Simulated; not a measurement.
# Aqueous NH4+ and F-, 4.6 mol of salt per kg of water at 300 K (84 atoms): cheaper and dearer calculations compared

Aim: see how far forces, energy, pressure and gap of aqueous NH4+ and F-, 4.6 mol of salt per kg of water at 300 K (84 atoms) move when the settings change, and what each change costs. A setting counts as converged where the r.m.s. difference of forces stays under 1 % of the r.m.s. force.

Calculated with an electronic-structure code; Kohn-Sham DFT, PBE+D3(BJ), PAW (set soft_2), plane waves.

## (1) The structure

The cell holds 84 atoms: 2 N, 56 H, 24 O and 2 F. Cell: a = 9.206 Å, b = 9.206 Å, c = 9.206 Å, α = 90.0°, β = 90.0°, γ = 90.0°. 24 H2O, 2 NH4+, 2 F- placed at random, at 1.08 g/cm³; overlaps pushed apart, then 10 ps at 420 K with Joung-Cheatham ions (J. Phys. Chem. B 112, 9020 (2008)); MMFF94 bonds, angles, torsions, charges and radii (Halgren, J. Comput. Chem. 17, 490 (1996)) in harmonic and 12-6 forms; SPC/E water (Berendsen, Grigera and Straatsma, J. Phys. Chem. 91, 6269 (1987)). Snapshot after 20 ps at 300 K and fixed volume.

Limits known from the start: The network of contacts between molecules at the start is that of the classical potential that made the cell, and needn't be the one that DFT or experiment would give. The concentration wasn't checked against solubility and may exceed it. The density was typed from a rule of thumb and may lie off the real one at this temperature. The Brillouin zone is sampled at Γ only, in a cell whose shortest periodic width is 9 Å.

## (2) Plane-wave single point

The first run fixes the reference, at a cutoff of 420 eV.

The input, input.yaml:

```yaml
crystal:
  lattice:
    - [9.20558, 0.0, 0.0]
    - [0.0, 9.20558, 0.0]
    - [0.0, 0.0, 9.20558]
  atoms:
    - { symbol: "N", position: [0.11952, 0.8227, 0.90911] }
    - { symbol: H, position: [0.07906, 0.72739, 0.86592] }
    - { symbol: H, position: [0.23165, 0.80399, 0.89108] }
    - { symbol: H, position: [0.07579, 0.89994, 0.84744] }
    - { symbol: H, position: [0.10008, 0.82991, 0.02163] }
    - { symbol: "N", position: [0.7894, 0.58867, 0.47887] }
    - { symbol: H, position: [0.71744, 0.6694, 0.47734] }
    - { symbol: H, position: [0.73782, 0.50443, 0.53593] }
    - { symbol: H, position: [0.81954, 0.5567, 0.37604] }
    - { symbol: H, position: [0.8853, 0.61973, 0.53652] }
    - { symbol: O, position: [0.2273, 0.48997, 0.12552] }
    - { symbol: H, position: [0.30034, 0.41277, 0.14806] }
    - { symbol: H, position: [0.15976, 0.45445, 0.04822] }
    - { symbol: O, position: [0.31331, 0.68237, 0.66945] }
    - { symbol: H, position: [0.39224, 0.71696, 0.60331] }
    - { symbol: H, position: [0.33364, 0.71595, 0.77074] }
    - { symbol: O, position: [0.12073, 0.2699, 0.41615] }
    - { symbol: H, position: [0.02427, 0.31005, 0.44588] }
    - { symbol: H, position: [0.1187, 0.16154, 0.42363] }
    - { symbol: O, position: [0.47708, 0.27743, 0.11728] }
    - { symbol: H, position: [0.49114, 0.17945, 0.07254] }
    - { symbol: H, position: [0.51776, 0.35354, 0.0513] }
    - { symbol: O, position: [0.03326, 0.63253, 0.31525] }
    - { symbol: H, position: [0.03009, 0.73572, 0.28147] }
    - { symbol: H, position: [0.11831, 0.58225, 0.2701] }
    - { symbol: O, position: [0.57063, 0.15059, 0.38395] }
    - { symbol: H, position: [0.49069, 0.11762, 0.4497] }
    - { symbol: H, position: [0.52793, 0.19652, 0.29525] }
    - { symbol: O, position: [0.78336, 0.53252, 0.15874] }
    - { symbol: H, position: [0.85107, 0.4476, 0.16104] }
    - { symbol: H, position: [0.69462, 0.50654, 0.10173] }
    - { symbol: O, position: [0.64718, 0.42437, 0.67482] }
    - { symbol: H, position: [0.68026, 0.32254, 0.69314] }
    - { symbol: H, position: [0.54382, 0.42342, 0.64141] }
    - { symbol: O, position: [0.53299, 0.74334, 0.4752] }
    - { symbol: H, position: [0.47378, 0.73409, 0.38459] }
    - { symbol: H, position: [0.57491, 0.84339, 0.481] }
    - { symbol: O, position: [0.82104, 0.29207, 0.36626] }
    - { symbol: H, position: [0.88733, 0.22002, 0.3192] }
    - { symbol: H, position: [0.72152, 0.24939, 0.375] }
    - { symbol: O, position: [0.33051, 0.95942, 0.38334] }
    - { symbol: H, position: [0.22592, 0.95604, 0.41249] }
    - { symbol: H, position: [0.35015, 0.88184, 0.30988] }
    - { symbol: O, position: [0.37859, 0.72333, 0.1963] }
    - { symbol: H, position: [0.40467, 0.75936, 0.0972] }
    - { symbol: H, position: [0.33609, 0.62366, 0.18857] }
    - { symbol: O, position: [0.55931, 0.51667, 0.95522] }
    - { symbol: H, position: [0.50404, 0.61013, 0.95855] }
    - { symbol: H, position: [0.58066, 0.49088, 0.85188] }
    - { symbol: O, position: [0.76715, 0.14803, 0.72996] }
    - { symbol: H, position: [0.86569, 0.11675, 0.7633] }
    - { symbol: H, position: [0.72062, 0.06745, 0.67389] }
    - { symbol: O, position: [0.75744, 0.93229, 0.4962] }
    - { symbol: H, position: [0.86042, 0.95774, 0.47281] }
    - { symbol: H, position: [0.69052, 0.99548, 0.43851] }
    - { symbol: O, position: [0.73212, 0.82527, 0.07169] }
    - { symbol: H, position: [0.74207, 0.72231, 0.10487] }
    - { symbol: H, position: [0.64735, 0.83356, 0.00428] }
    - { symbol: O, position: [0.28099, 0.21412, 0.82923] }
    - { symbol: H, position: [0.31092, 0.28636, 0.75382] }
    - { symbol: H, position: [0.3687, 0.16147, 0.86576] }
    - { symbol: O, position: [0.02082, 0.75866, 0.61292] }
    - { symbol: H, position: [0.12405, 0.72506, 0.6167] }
    - { symbol: H, position: [0.01523, 0.85243, 0.55835] }
    - { symbol: O, position: [0.51855, 0.05757, 0.92422] }
    - { symbol: H, position: [0.47138, 0.96187, 0.90376] }
    - { symbol: H, position: [0.6099, 0.06608, 0.86606] }
    - { symbol: O, position: [0.99778, 0.88687, 0.19139] }
    - { symbol: H, position: [0.01552, 0.93794, 0.28561] }
    - { symbol: H, position: [0.89143, 0.88757, 0.16928] }
    - { symbol: O, position: [0.04386, 0.06304, 0.73137] }
    - { symbol: H, position: [0.02625, 0.04184, 0.62629] }
    - { symbol: H, position: [0.13045, 0.12789, 0.74121] }
    - { symbol: O, position: [0.3427, 0.36752, 0.59186] }
    - { symbol: H, position: [0.27692, 0.31778, 0.52115] }
    - { symbol: H, position: [0.3361, 0.47506, 0.57798] }
    - { symbol: O, position: [0.99568, 0.25593, 0.06392] }
    - { symbol: H, position: [0.0605, 0.19601, 0.00061] }
    - { symbol: H, position: [0.04744, 0.2799, 0.15636] }
    - { symbol: O, position: [0.99339, 0.55385, 0.90373] }
    - { symbol: H, position: [0.01292, 0.46055, 0.85163] }
    - { symbol: H, position: [0.89269, 0.55219, 0.94445] }
    - { symbol: F, position: [0.03697, 0.99356, 0.45597] }
    - { symbol: F, position: [0.42128, 0.78143, 0.90344] }
kpoints:
  mp_grid: { grid: [1, 1, 1] }
hamiltonian:
  xc: pbe
  dispersion: d3bj
scf:
  occupations: { method: gaussian, width: 0.025 }
output:
  forces: true
  stress: true
  populations: intrinsic
  dos:
    method: { smearing: { sigma: 0.1 } }
    de: 0.1
    projected: { site_lists: { F: [F], H: [H], "N": ["N"], O: [O] } }
  eigenvalues: true
  write_density: true
  write_potential: true
  volumetric_format: npy
```

Started as:

```console
dft run input.yaml --threads 4 --pin off --max-ram 8192MiB --backend cpu --events-out ev --progress --plain --runs-dir out
```

Numbers of over 12 decimals in the logs are rounded to 6 here.

Output:

```text
Engine: dft, aarch64-unknown-linux-gnu
Pseudopotentials: kind: paw
Pseudopotential: N, paw, valence charge 5, recommended cutoff 420 eV (normal), N.paw
Pseudopotential: H, paw, valence charge 1, recommended cutoff 420 eV (normal), H.paw
Pseudopotential: O, paw, valence charge 6, recommended cutoff 420 eV (normal), O.paw
Pseudopotential: F, paw, valence charge 7, recommended cutoff 420 eV (normal), F.paw
[... 5 lines on functional and potentials left out ...]
Crystal: 84 atoms, lattice volume = 780.106 Å³
Basis set: ecut = 420 eV, 15275 PW (Γ), exchange–correlation on 128×128×128 points (8 copies of the dense FFT grid, shifted against one another)
Bands: 196, of which v1, the nominal top of the filled ones, is band 112 counted from 1 (111 counted from 0)
Symmetry: 1 space group operations
Space group: P1 (ITA 1), of the structure as read, at distance tolerance 9.2e-5 Å
k-points: 1
[... 9 lines on functional and potentials left out ...]
Initial density: superposition of atomic densities (neutral atoms: chi_scale 0, normalization atom), corrected by the library's trained network
Initial wavefunctions: pseudopotential atomic-orbital guess
Functional: x = pbe(κ = 0.804, μ = 0.219515), c = pbe(β = 0.066725)
SCF iter   1: F=—  HF=-16908.827308 eV  |F-HF|=—  |Δ(HF+E_count)|=         —  Δρ=3.21e-3  dr2=9.16e-2  ethr=1.77e-3  ⟨swp⟩=6.0  Hψ=887  notcnv=0  defer=38
preconditioner: auto → Resta (q_TF=auto, 2.216 Å⁻¹)  ε∞=2.2  [insulator: Δε(μ)=3.739 eV  Ē_g=17.996 eV  σ=0.025 eV  W_gap=1.00  n_scr=146 (ndim 8)  ℏωp=19.9 eV  f_vac=0.252  D(μ)=0.00/eV (n_scr^D=0)  ε∞_Penn≈2.2]
SCF iter   2: F=—  HF=-16908.789731 eV  |F-HF|=—  |Δ(HF+E_count)|=   3.76e-2  Δρ=1.60e-3  dr2=1.76e-2  ethr=4.09e-5  ⟨swp⟩=3.0  Hψ=345  notcnv=0  defer=77
SCF iter   3: F=—  HF=-16908.775679 eV  |F-HF|=—  |Δ(HF+E_count)|=   1.41e-2  Δρ=6.66e-4  dr2=4.83e-3  ethr=7.86e-6  ⟨swp⟩=2.0  Hψ=238  notcnv=0  defer=77
SCF iter   4: F=—  HF=-16908.773809 eV  |F-HF|=—  |Δ(HF+E_count)|=   1.87e-3  Δρ=2.85e-4  dr2=5.33e-4  ethr=2.16e-6  ⟨swp⟩=3.0  Hψ=239  notcnv=0  defer=77
SCF iter   5: F=—  HF=-16908.773787 eV  |F-HF|=—  |Δ(HF+E_count)|=   2.22e-5  Δρ=1.16e-4  dr2=8.36e-5  ethr=2.38e-7  ⟨swp⟩=3.0  Hψ=236  notcnv=0  defer=77
SCF iter   6: F=—  HF=-16908.774856 eV  |F-HF|=—  |Δ(HF+E_count)|=   1.07e-3  Δρ=4.29e-5  dr2=1.10e-5  ethr=3.73e-8  ⟨swp⟩=3.0  Hψ=236  notcnv=0  defer=77
SCF iter   7: F=—  HF=-16908.774855 eV  |F-HF|=—  |Δ(HF+E_count)|=   1.14e-6  Δρ=1.16e-5  dr2=8.24e-7  ethr=4.89e-9  ⟨swp⟩=3.0  Hψ=231  notcnv=0  defer=77
SCF iter   8: F=—  HF=-16908.774855 eV  |F-HF|=—  |Δ(HF+E_count)|=   2.88e-7  Δρ=5.17e-6  dr2=1.58e-7  ethr=3.68e-10  ⟨swp⟩=3.0  Hψ=232  notcnv=0  defer=77
SCF iter   9: F=-16908.774855 eV  HF=-16908.774855 eV  |F-HF|=1.04e-8  |Δ(HF+E_count)|=   1.97e-8  Δρ=2.12e-6  dr2=2.47e-8  ethr=4.46e-11  ⟨swp⟩=17.0  Hψ=1608  notcnv=0
SCF 1 converged in 9 iterations: F = -16908.774855 eV  dr2 = 2.47e-8
  greatest PAW one-centre occupation: 0.929 electrons in one spin orbital (limit 2), on the F atom at site 82 (counted from 0), in its partial waves of l = 0
WARN: The input density's exchange-correlation potential varies sharply where the density is thin. Do not read a vacuum level from v_tot or v_xc, or from such a field of the output density. On a cell that repeats whose density bears no net charge and no dipole along the vacuum's axis use v_es (v_loc + v_h of the components); [...]
SCF converged after 9 iterations
Free energy (F): -16908.774855 eV
Harris-Foulkes:  -16908.774855 eV  (|F-HF|=1.04e-8)
Internal energy: -16908.774855 eV  (E = F + TS)
E sigma→0 (E₀):  -16908.774855 eV
Fermi energy:    0.510242 eV
--- Per-component energies (eV) ---
  E_band       = -2086.397789
  E_kinetic    = 5638.829263
  E_local      = -17436.937634  (includes V_loc(G=0)·N_el)
  E_nonlocal   = 1487.260789
  E_hartree    = 6270.040280
  E_xc         = -2530.498069
  E_vxc        = -3234.630048  (∫ρ·V_xc dr)
  E_paw        = -4493.663789  (= ΣΔE_a)
  E_vpaw       = -1080.999761  (= ΣTr[D̂ρ^β])
  E_aug_tail   = -0.000675  (compensation charges beyond the density's cutoff)
  E_ewald      = -5840.695837
  E_disp       = -3.109183  (pairwise vdW)
  E_smearing   = -0.000000  (= −TS)
  E_closure    = 0.000000  (closes the sum)
  Σ components = -16908.774855   (vs F -16908.774855, Δ=0.00e0)
--- Forces (eV/Å), atoms counted from 1 ---
  atom   1  N      1.61817282    -2.21030670     1.09922666
  atom   2  H     -0.78503562    -0.31509217     0.51266960
  atom   3  H     -0.52032870     1.09016650     0.50188442
  atom   4  H     -0.31043172     1.78297094    -0.88452015
  atom   5  H     -0.26078286     0.19454368    -0.68220466
  atom   6  N      1.88075932    -1.45726457     1.01462948
  atom   7  H     -0.89761903     1.24704251    -0.24687520
  atom   8  H      0.32149998     0.23340152    -0.16129875
  atom   9  H     -0.07285365     0.17062306    -0.03999250
  atom  10  H     -0.75160558     0.21143610    -0.62612592
  atom  11  O      0.28569440    -1.05589085    -0.01718760
  atom  12  H     -0.73770055     0.05425544    -0.66649194
  atom  13  H      0.69313253     0.37077368     0.70962291
  atom  14  O     -0.36824451    -0.40282038    -0.44584076
[...]
atom  83  F     -0.02485688     0.27604632    -0.32640373
  atom  84  F      0.04229702     0.24334305     0.67518765
  max |Σ_I F_I| component: 4.77e-5 eV/Å
--- Stress (GPa, compression-positive) ---
       -2.379892       0.780379      -0.137897
        0.780379      -0.873422      -0.498172
       -0.137897      -0.498172      -1.698816
  P = ⅓ Tr σ = -1.6507 GPa (-16.507 kbar)
--- Band table (eV) ---
  k-point 0: bands = ["-23.5441", "-22.8893", "-21.1883", "-21.0638", [... 180 levels ...], "11.0429", "11.1990", "11.2320", "11.3333", "11.3965", "11.4579", "11.5137", "11.6055", "11.6637", "11.7453", "11.7825", "11.8561"]
--- intrinsic populations: 84 sites ---
  site symbol       q [e]
     0      N      5.6187
     1      H      0.6550
     2      H      0.6844
[...]
83      F      7.6111
  spilling = 0.000000 (of n_electrons = 224.000000)
```

Run time: 5.9 s. Hardware: 4 threads of Arm Neoverse V2, shared host; peak memory 0.8 GiB; 20 s of CPU time.

The program notes that the exchange-correlation potential is rough where the density is thin.

Numbers from this run:

| Item | Value |
| --- | --- |
| free energy | -16908.7749 eV |
| free energy per atom | -201.2949 eV/atom |
| SCF cycles | 9 |
| pressure | -1.651 GPa |
| r.m.s. force component | 0.598 eV/Å |
| longest force | 2.952 eV/Å |
| Fermi energy | 0.5102 eV |
| gap (highest filled to lowest empty level) | 3.581 eV |

The r.m.s. force component of 0.60 eV/Å and the pressure of -1.7 GPa set the scale for the differences below.

## (3) Support functions high

With localised support functions most steps grow linearly with size, though the diagonalisation grows faster unless the density matrix is cut; this run measures error and cost at this size.

This step: Kohn-Sham DFT, PBE+D3(BJ), PAW (set soft_2), localised support functions (high).

input.yaml, the sections that differ from step 2:

```yaml
scf:
  occupations: { method: gaussian, width: 0.025 }
  eigensolver: { kind: { support_functions: { accuracy: high } } }
  max_iter: 150
output:
  forces: true
  stress: true
  populations: true
  dos:
    method: { smearing: { sigma: 0.08 } }
    de: 0.1
    projected: { site_lists: { F: [F], H: [H], "N": ["N"], O: [O] } }
  eigenvalues: true
# crystal, kpoints, hamiltonian: as in step 2
```

Output:

```text
Warning: scf.eigensolver.kind.support_functions: disabling space-group detection — the functions' gradient is summed over unrotated k-points, so no spatial operation reduces the k-mesh or symmetrises the density; time reversal is kept, so that k and −k are solved as one point where they differ and the mesh holds both, and exact exchange and, on two spinor components, a DFT+U term hold to it where the run has them: [...]
Warning: basis.ecutwfc = 795 eV, auto-derived: no grid that the accuracy of the support functions lays serves the files at the lower one that their records recommend; a deck with other species or settings can derive another value
settings of this run that can trade accuracy for cost: scf.eigensolver.kind.support_functions [...]
Engine: dft, aarch64-unknown-linux-gnu
Pseudopotentials: kind: paw
Pseudopotential: N, paw, valence charge 5, recommended cutoff 420 eV (normal), N.paw
Pseudopotential: H, paw, valence charge 1, recommended cutoff 420 eV (normal), H.paw
Pseudopotential: O, paw, valence charge 6, recommended cutoff 420 eV (normal), O.paw
Pseudopotential: F, paw, valence charge 7, recommended cutoff 420 eV (normal), F.paw
[... 5 lines on functional and potentials left out ...]
Error: memory limit exceeded: the `scf loop` phase needs 8.47 GiB against the run's memory maximum of 8.00 GiB; largest carriers: support functions 5.79 GiB, kept support functions 0.94 GiB, density mixer 0.51 GiB, unmodelled-tail allowance 0.36 GiB, ion tables 0.33 GiB; [...]
with nothing else changed it takes a maximum of at least 8.47 GiB, with nothing to spare, and 9.32 GiB leaves up to a tenth: --max-ram 9.32GiB where that set the maximum, else more of the term that did, and with no share typed, where 9.32 GiB is over 0.88 of the host's memory or its container's limit, [...]
```

Run time: 5.6 s. Hardware: 4 threads; peak memory 0.56 GiB.

The run ended with an error.

The program's message: “Error: memory limit exceeded: the `scf loop` phase needs 8.47 GiB against the run's memory maximum of 8.00 GiB; largest carriers: support functions 5.79 GiB, kept support functions 0.94 GiB, density m …”

The refusal is over memory: the job needs 8.47 GiB where 8.00 GiB were allowed.

## (4) Dispersion off

The dispersion term is taken out, to show its share in the forces. Such a term doesn't depend on the density, so the levels stay.

This step: Kohn-Sham DFT, PBE, PAW (set soft_2), plane waves.

input.yaml, the sections that differ from step 3:

```yaml
hamiltonian:
  xc: pbe
scf:
  occupations: { method: gaussian, width: 0.025 }
output:
  forces: true
  stress: true
  populations: intrinsic
  dos:
    method: { smearing: { sigma: 0.15 } }
    de: 0.1
    projected: { site_lists: { F: [F], H: [H], "N": ["N"], O: [O] } }
  eigenvalues: true
# crystal, kpoints: as in step 3
```

Output:

```text
[...]
Crystal: 84 atoms, lattice volume = 780.106 Å³
Basis set: ecut = 420 eV, 15275 PW (Γ), exchange–correlation on 128×128×128 points (8 copies of the dense FFT grid, shifted against one another)
Bands: 196, of which v1, the nominal top of the filled ones, is band 112 counted from 1 (111 counted from 0)
Symmetry: 1 space group operations
[...]
k-points: 1
[...]
SCF iter   1: F=—  HF=-16905.718126 eV  |F-HF|=—  |Δ(HF+E_count)|=         —  Δρ=3.21e-3  dr2=9.16e-2  ethr=1.77e-3  ⟨swp⟩=6.0  Hψ=887  notcnv=0  defer=38
[...]
SCF iter   8: F=—  HF=-16905.665672 eV  |F-HF|=—  |Δ(HF+E_count)|=   2.88e-7  Δρ=5.17e-6  dr2=1.58e-7  ethr=3.68e-10  ⟨swp⟩=3.0  Hψ=232  notcnv=0  defer=77
SCF iter   9: F=-16905.665672 eV  HF=-16905.665672 eV  |F-HF|=1.04e-8  |Δ(HF+E_count)|=   1.98e-8  Δρ=2.11e-6  dr2=2.47e-8  ethr=4.46e-11  ⟨swp⟩=12.0  Hψ=1150  notcnv=0
SCF 1 converged in 9 iterations: F = -16905.665672 eV  dr2 = 2.47e-8
[...]
SCF converged after 9 iterations
Free energy (F): -16905.665672 eV
[...]
Internal energy: -16905.665672 eV  (E = F + TS)
E sigma→0 (E₀):  -16905.665672 eV
Fermi energy:    0.510242 eV
[...]
Σ components = -16905.665672   (vs F -16905.665672, Δ=0.00e0)
--- Forces (eV/Å), atoms counted from 1 ---
  atom   1  N      1.61582924    -2.20816378     1.09824773
  atom   2  H     -0.78720687    -0.31514855     0.51155112
  atom   3  H     -0.52051904     1.09131540     0.50143238
  atom   4  H     -0.31138849     1.78338667    -0.88249313
[...]
atom  84  F      0.04432740     0.24546361     0.67117740
  max |Σ_I F_I| component: 5.00e-5 eV/Å
--- Stress (GPa, compression-positive) ---
       -1.703219       0.779186      -0.140919
        0.779186      -0.188772      -0.503692
       -0.140919      -0.503692      -1.024159
  P = ⅓ Tr σ = -0.9721 GPa (-9.721 kbar)
--- Band table (eV) ---
[...]
--- intrinsic populations: 84 sites ---
  site symbol       q [e]
     0      N      5.6187
     1      H      0.6550
     2      H      0.6844
[...]
83      F      7.6111
  spilling = -0.000000 (of n_electrons = 224.000000)
```

Wall time 5 s (4 threads); peak memory 0.8 GiB; 18 s of CPU time.

Forces differ from the reference by 2.6 meV/Å r.m.s., 0.43 % of their size; the pressure by +0.68 GPa.

(Part 1 of 3 ends here.)

[Logs are printed without paths, hosts, clocks, repeated set-up lines and the standing remarks that a program may print on its own settings, such as how far it seeks lower states.]

[Hosts, paths, dates, database ids (printed as entryN), source tags and the programs' standing remarks are cut or masked in the printed files.]

[The MMFF94 radii named for the starting cell were scaled by 0.96; in molecules described by MMFF94, hydrogen bound to N, O or S took a small fixed 12-6 site in their place.]
